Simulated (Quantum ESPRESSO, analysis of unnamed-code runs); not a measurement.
Computed results, one entry a study.

**SiO2 (P3_221):H_i (+1), modes by finite differences (Quantum ESPRESSO)**

The cell holds 73 atoms: 24 Si, 48 O and 1 H. Its edges and angles: a = 10.045 Å, b = 10.045 Å, c = 11.021 Å, α = 90.0°, β = 90.0°, γ = 120.0°. It derives from SiO2. Nearest the centre at fractional (0.311, 0.528, 0.404): Si21 at 1.03 Å, O5 at 1.12 Å, O25 at 1.64 Å, H73 at 1.65 Å, O27 at 2.09 Å, O4 at 2.41 Å, Si11 at 2.74 Å, Si29 at 2.83 Å. The cell carries charge +1.

```
method               : Quantum ESPRESSO plane-wave DFT, PBE, GBRV 1.5 PBE potentials; relaxation of all atoms of a defect supercell at fixed charge in a uniform background (and 2 further levels or steps)
program              : Quantum ESPRESSO 7.5 and analysis of the unnamed code runs 0.2.0
settings of one run  : cutoff 612.256 eV, 200 bands, valence Si: 4.0, O: 6.0, H: 1.0 e, potential kinds Si: us, O: us, H: us
cost                 : 31 runs, 75 min in all on 4 MPI ranks of Arm Neoverse V2, shared host (the runs of this entry)
notes                : The cell carries charge +1 in a uniform background. The program’s warnings: negative rho. Limits: harmonic modes at zero temperature, one cell at the zone centre, and PBE’s own bond lengths, which move frequencies by a few per cent; hydrogen in a bridge or a short hydrogen bond is strongly anharmonic, and modes on the outer displaced atoms depend on the cut.
atoms displaced      : 5
highest modes        : 2957, 1297, 887, 769 cm⁻¹
highest mode lies on : H73, share 0.93
```

The highest mode lies at 2957 cm⁻¹, with a share of 0.93 on H73. In the relaxed cell the nearest neighbours of H73 are O5 at 1.03 Å, O61 at 1.78 Å and Si11 at 2.35 Å.

[Logs are printed without paths, hosts, clocks, repeated set-up lines and the standing remarks that a program may print on its own settings, such as how far it seeks lower states.]

[Hosts, paths, dates, database ids (printed as entryN), source tags and the programs' standing remarks are cut or masked in the printed files.]
